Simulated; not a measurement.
# G0W0 on several functionals: Si2N2O (Sinoite), part 2 of 2

How much of the starting functional survives in the G0W0 gap of Si2N2O (Sinoite)?

G0W0 on several functionals, plane waves, PAW. Known limits of the many-body steps: not at the basis limit.

So far. Step 2 (G0W0 on LDA): The gap on the mesh goes from 4.94 eV to 6.89 eV, a correction of +1.95 eV. Between the two edge states, bare exchange in place of the xc potential would open the gap by 9.06 eV, and correlation takes back 7.11 eV.

In doubt: masses and optical values from hybrid runs of this build are listed as unsure (steps 3, 4), which bears on the screening that GW takes from such a start.

### 3. G0W0 on HSE06

One-shot GW remembers its start. Another functional's orbitals and levels show by how much.

This step: G0W0 on HSE06, plane waves, PAW; PAW set soft_1.

Input file input.yaml:

```yaml
crystal:
  lattice:
    - [4.4345, -2.7465, 0.0]
    - [4.4345, 2.7465, 0.0]
    - [0.0, 0.0, 4.849]
  atoms:
    - { symbol: Si, position: [0.0268637667, 0.3273850703, 0.2756089553] }
    - { symbol: Si, position: [0.9731362333, 0.6726149297, 0.7756089553] }
    - { symbol: Si, position: [0.6726149297, 0.9731362333, 0.2756089553] }
    - { symbol: Si, position: [0.3273850703, 0.0268637667, 0.7756089553] }
    - { symbol: "N", position: [0.0959594669, 0.3430010005, 0.6197741386] }
    - { symbol: "N", position: [0.9040405331, 0.6569989995, 0.1197741386] }
    - { symbol: "N", position: [0.6569989995, 0.9040405331, 0.6197741386] }
    - { symbol: "N", position: [0.3430010005, 0.0959594669, 0.1197741386] }
    - { symbol: O, position: [0.7922063002, 0.2077936998, 0.2252338121] }
    - { symbol: O, position: [0.2077936998, 0.7922063002, 0.7252338121] }
kpoints:
  mp_grid: { grid: [4, 4, 4] }
hamiltonian:
  xc: hse06
  pseudopotentials: { kind: paw, paw: { folder: soft_1 } }
scf:
  occupations: { method: fixed }
gw:
  n_empty_bands: 301
  ecut_chi: 108
  qp_bands: [v3, c3]
  qp_kpoints: band_edges
  screening: { model: contour_deformation }
```

Command:

```
dft run input.yaml --threads 3 --pin off --max-ram 92160MiB --backend cuda --events-out ev --progress --plain --runs-dir out --devices 1 --max-vram 13GiB
```

Numbers of over 12 decimals in the logs are rounded to 6 here.

What it wrote:

```text
GPUs: using 1 of 1 available (devices: 1).
[...]
davidson cushion auto → on  (no smearing: the cushion is to keep the highest requested band from converging to the state above it; pin scf.eigensolver.cushion to override)
[...]
GPU FFT provider: cuFFT
GPU libraries: cuBLAS 13.8.2, cuFFT 12.4.0, cuSOLVER 12.3.4
Crystal: 10 atoms, lattice volume = 118.115 Å³
Basis set: ecut = 420 eV, 2291 PW (Γ)
Bands: 34, of which v1, the nominal top of the filled ones, is band 24 counted from 1 (23 counted from 0)
Symmetry: 4 space group operations
[...]
k-points: 21 of 64 (time reversal used)
[...]
GPU buffer pool allocated for 46656 grid points (all kernels)
[...]
SCF iter   1: F=—  HF=-5233.923059 eV  |F-HF|=—  |Δ(HF+E_count)|=         —  Δρ=1.49e-1  dr2=2.82e1  ethr=1.00e-1  ⟨swp⟩=5.1  Hψ=2672  notcnv=0
[...]
SCF iter   6: F=-5225.241911 eV  HF=-5225.242713 eV  |F-HF|=8.02e-4  |Δ(HF+E_count)|=   9.00e-4  Δρ=1.34e-3  dr2=1.29e-3  ethr=7.42e-6  ⟨swp⟩=4.0  Hψ=2407  notcnv=0
SCF 1 stopped early in 6 iterations: F = -5225.241911 eV  dr2 = 1.29e-3
[...]
GPU FFT provider: cuFFT
GPU libraries: cuBLAS 13.8.2, cuFFT 12.4.0, cuSOLVER 12.3.4
[...]
GPU buffer pool allocated for 46656 grid points (all kernels)
[...]
Frozen-core exchange: fock
[...]
Internal energy: -5227.296996 eV  (E = F + TS)
E sigma→0 (E₀):  -5227.296996 eV
Fermi energy:    4.501034 eV
[...]
--- Band table (eV; the first three rows and the last of 21) ---
  k-point 0: bands = [... 20 lower, 2.6638, 3.3347, 3.6463, 4.5010, 11.1242, 12.6349, 12.6909, 13.5136, ... 2 higher]
  k-point 1: bands = [... 20 lower, 2.5600, 3.2148, 3.8585, 4.4249, 11.8443, 12.6376, 13.1074, 13.2220, ... 2 higher]
  k-point 2: bands = [... 20 lower, 2.9350, 2.9350, 4.2444, 4.2444, 11.9883, 11.9883, 12.6543, 12.6543, ... 2 higher]
  k-point 20: bands = [... 20 lower, 2.7220, 2.7220, 3.8300, 3.8300, 12.2268, 12.2268, 13.2337, 13.2337, ... 2 higher]
  guard bands above this table: 4 of the run's 34 bands. The solve was not asked for them (output.publish_guard_bands: true or output.eigenvalues: true publishes all)
[...]
0    22      3.3347   -21.3167     3.0619   -17.7236  0.8221     2.8017     2.8035  root
     0    23      3.6463   -21.6493     3.0080   -18.1373  0.8244     3.1407     3.1423  root
     0    24      4.5010   -22.3283     3.0227   -18.8857  0.8253     4.0801     4.0811  root
     0    25     11.1242    -7.0384    -3.5005   -11.1004  0.8681    11.6871    11.6857  root
     0    26     12.6349    -5.7731    -3.8839   -10.3845  0.8635    13.3650    13.3623  root
     0    27     12.6909    -8.8181    -4.0065   -13.8159  0.8537    13.6872    13.6822  root
     1    22      3.2148   -21.4197     3.0768   -17.8129  0.8225     2.6830     2.6848  root
     1    23      3.8585   -22.0312     3.0497   -18.5060  0.8242     3.3817     3.3831  root
[...]
20    24      3.8300   -21.5171     2.9633   -18.0731  0.8240     3.3479     3.3493  root
    20    25     12.2268    -7.8410    -3.9597   -12.7050  0.8582    13.1352    13.1312  root
    20    26     12.2268    -7.8410    -3.9597   -12.7050  0.8582    13.1352    13.1312  root
    20    27     13.2337    -7.1721    -4.0941   -12.1315  0.8569    14.1030    14.0991  root
[key lines of the parts left out:]
Free energy (F): -5227.296996 eV
```

Wall time 94 s (1 × NVIDIA H100 80GB HBM3 (shared by 6 runs) with 3 threads of AMD EPYC 7R13 (Zen 3), shared host); peak memory 2 GiB; 2 min of CPU time.

Numbers from this step:

- bands summed: 325
- RPA ε∞ on this mesh (eigenvalues): 2.611, 2.812, 2.911
- plane waves in the screening matrix: 291
- q-points in the mesh: 64
- G0W0 gap on the mesh: 7.605 eV
- k of the valence top: 0, 0, 0
- k of the conduction bottom: 0, 0, 0
- starting gap on the mesh: 6.623 eV
- Z at the valence top: 0.8253
- Z at the conduction bottom: 0.8681
- least direct G0W0 gap on the computed points: 7.605 eV

Against the run with 4×4×4 mesh, 301 empty bands, screening to 108 eV, PAW set soft_1 files on LDA, the gap moves by +0.71 eV, while the start moved by +1.68 eV.

### 4. G0W0 on PBE0

This step: G0W0 on PBE0, plane waves, PAW; PAW set soft_1.

input.yaml, as its differences from that of step 3:

```diff
@@ -19,3 +19,3 @@
 hamiltonian:
-  xc: hse06
+  xc: pbe0
   pseudopotentials: { kind: paw, paw: { folder: soft_1 } }
```

What it wrote:

```text
GPUs: using 1 of 1 available (devices: 1).
[...]
GPU FFT provider: cuFFT
GPU libraries: cuBLAS 13.8.2, cuFFT 12.4.0, cuSOLVER 12.3.4
Crystal: 10 atoms, lattice volume = 118.115 Å³
Basis set: ecut = 420 eV, 2291 PW (Γ)
Bands: 34, of which v1, the nominal top of the filled ones, is band 24 counted from 1 (23 counted from 0)
Symmetry: 4 space group operations
[...]
k-points: 21 of 64 (time reversal used)
[...]
1    22      2.8106   -21.4291     2.9592   -18.2264  0.8310     2.5668     2.5672  root
     1    23      3.4548   -22.0449     2.9387   -18.9223  0.8325     3.2708     3.2710  root
[...]
20    24      3.4286   -21.5265     2.8512   -18.4837  0.8323     3.2369     3.2371  root
    20    25     12.6020    -7.8316    -3.8569   -12.3218  0.8649    13.2370    13.2353  root
    20    26     12.6020    -7.8316    -3.8569   -12.3218  0.8649    13.2370    13.2353  root
    20    27     13.6117    -7.1569    -3.9846   -11.7375  0.8638    14.2094    14.2077  root
[key lines of the parts left out:]
Free energy (F): -5228.453735 eV
Fermi energy:    4.102722 eV
```

The job ended after 2.1 min (1 × NVIDIA H100 80GB HBM3 (shared by 6 runs) with 3 threads; peak memory 2 GiB).

Numbers from this step:

| Item | Value |
| --- | --- |
| bands summed | 325 |
| RPA ε∞ on this mesh (eigenvalues) | 2.526, 2.709, 2.800 |
| plane waves in the screening matrix | 291 |
| G0W0 gap on the mesh | 7.805 eV |
| k of the valence top | 0, 0, 0 |
| k of the conduction bottom | 0, 0, 0 |
| starting gap on the mesh | 7.375 eV |
| least direct G0W0 gap on the computed points | 7.805 eV |

Against the run with 4×4×4 mesh, 301 empty bands, screening to 108 eV, PAW set soft_1 files on HSE06, the gap moves by +0.20 eV, while the start moved by +0.75 eV.

### 5. The starts together

All on the 4×4×4 mesh with 301 empty bands and screening to 108 eV. Times are wall times on 1 × NVIDIA H100 80GB HBM3 (shared by 6 runs) with 3 threads of AMD EPYC 7R13 (Zen 3), shared host, good to a factor of about two.

```csv
start,starting gap (eV),shift (eV),G0W0 gap (eV),RPA ε∞ (harmonic mean),"Z (valence, conduction)",time
LDA,4.94,+1.95,6.89,3.25,"0.80, 0.84",50 s
HSE06,6.62,+0.98,7.60,2.77,"0.83, 0.87",94 s
PBE0,7.38,+0.43,7.80,2.67,"0.83, 0.87",2.1 min
```

How the two edges are built up, in eV (the quasiparticle level is the starting level plus Σx plus Σc less Vxc):

```csv
run,edge,start,Σx,Σc,Vxc,Z,QP
LDA,valence top,5.21,-22.25,3.32,-18.07,0.80,4.35
LDA,conduction bottom,10.15,-7.48,-3.78,-12.35,0.84,11.24
HSE06,valence top,4.50,-22.33,3.02,-18.89,0.83,4.08
HSE06,conduction bottom,11.12,-7.04,-3.50,-11.10,0.87,11.69
PBE0,valence top,4.10,-22.34,2.91,-19.29,0.83,3.97
PBE0,conduction bottom,11.48,-7.01,-3.41,-10.72,0.87,11.78
```

For a hybrid start, Vxc holds its share of exact exchange.

### 6. Summary of results

```json
{"G0W0@LDA": "6.89 eV (start 4.94 eV)", "G0W0@HSE06": "7.60 eV (start 6.62 eV)", "G0W0@PBE0": "7.80 eV (start 7.38 eV)", "known limits": "not at the basis limit"}
```

What this shows: The starting gaps span 2.43 eV and the G0W0 gaps 0.91 eV. Between LDA and PBE0, 0.91 eV of the 2.43 eV survives, 38 %. PBE0 screens less than LDA (ε∞ 2.67 against 3.25). Of the 0.91 eV by which its G0W0 gap is higher, the correlation part gives +0.79 eV, and exchange with the one-particle terms, which follow the orbitals, +0.13 eV. The smallest correction, +0.43 eV, is on PBE0, the start nearest to reproducing itself. Bands and cutoff are finite, so the gap is not at the basis limit. The miss can reach some tenths of an eV and take either sign; the mesh is an error of its own.

[Paths, hosts, dates, memory and timing lines, banners, echoed tables and standing remarks are left out of the program output.]

[Logs are printed without paths, hosts, clocks, repeated set-up lines and the standing remarks that a program may print on its own settings, such as how far it seeks lower states.]

[Runs of the session that timed out or met a known fault of the program may be left out.]

[Cells called generated may have been cut or substituted from an entry of the Crystallography Open Database or the Materials Project.]

[Hosts, paths, dates, database ids (printed as entryN), source tags and the programs' standing remarks are cut or masked in the printed files.]
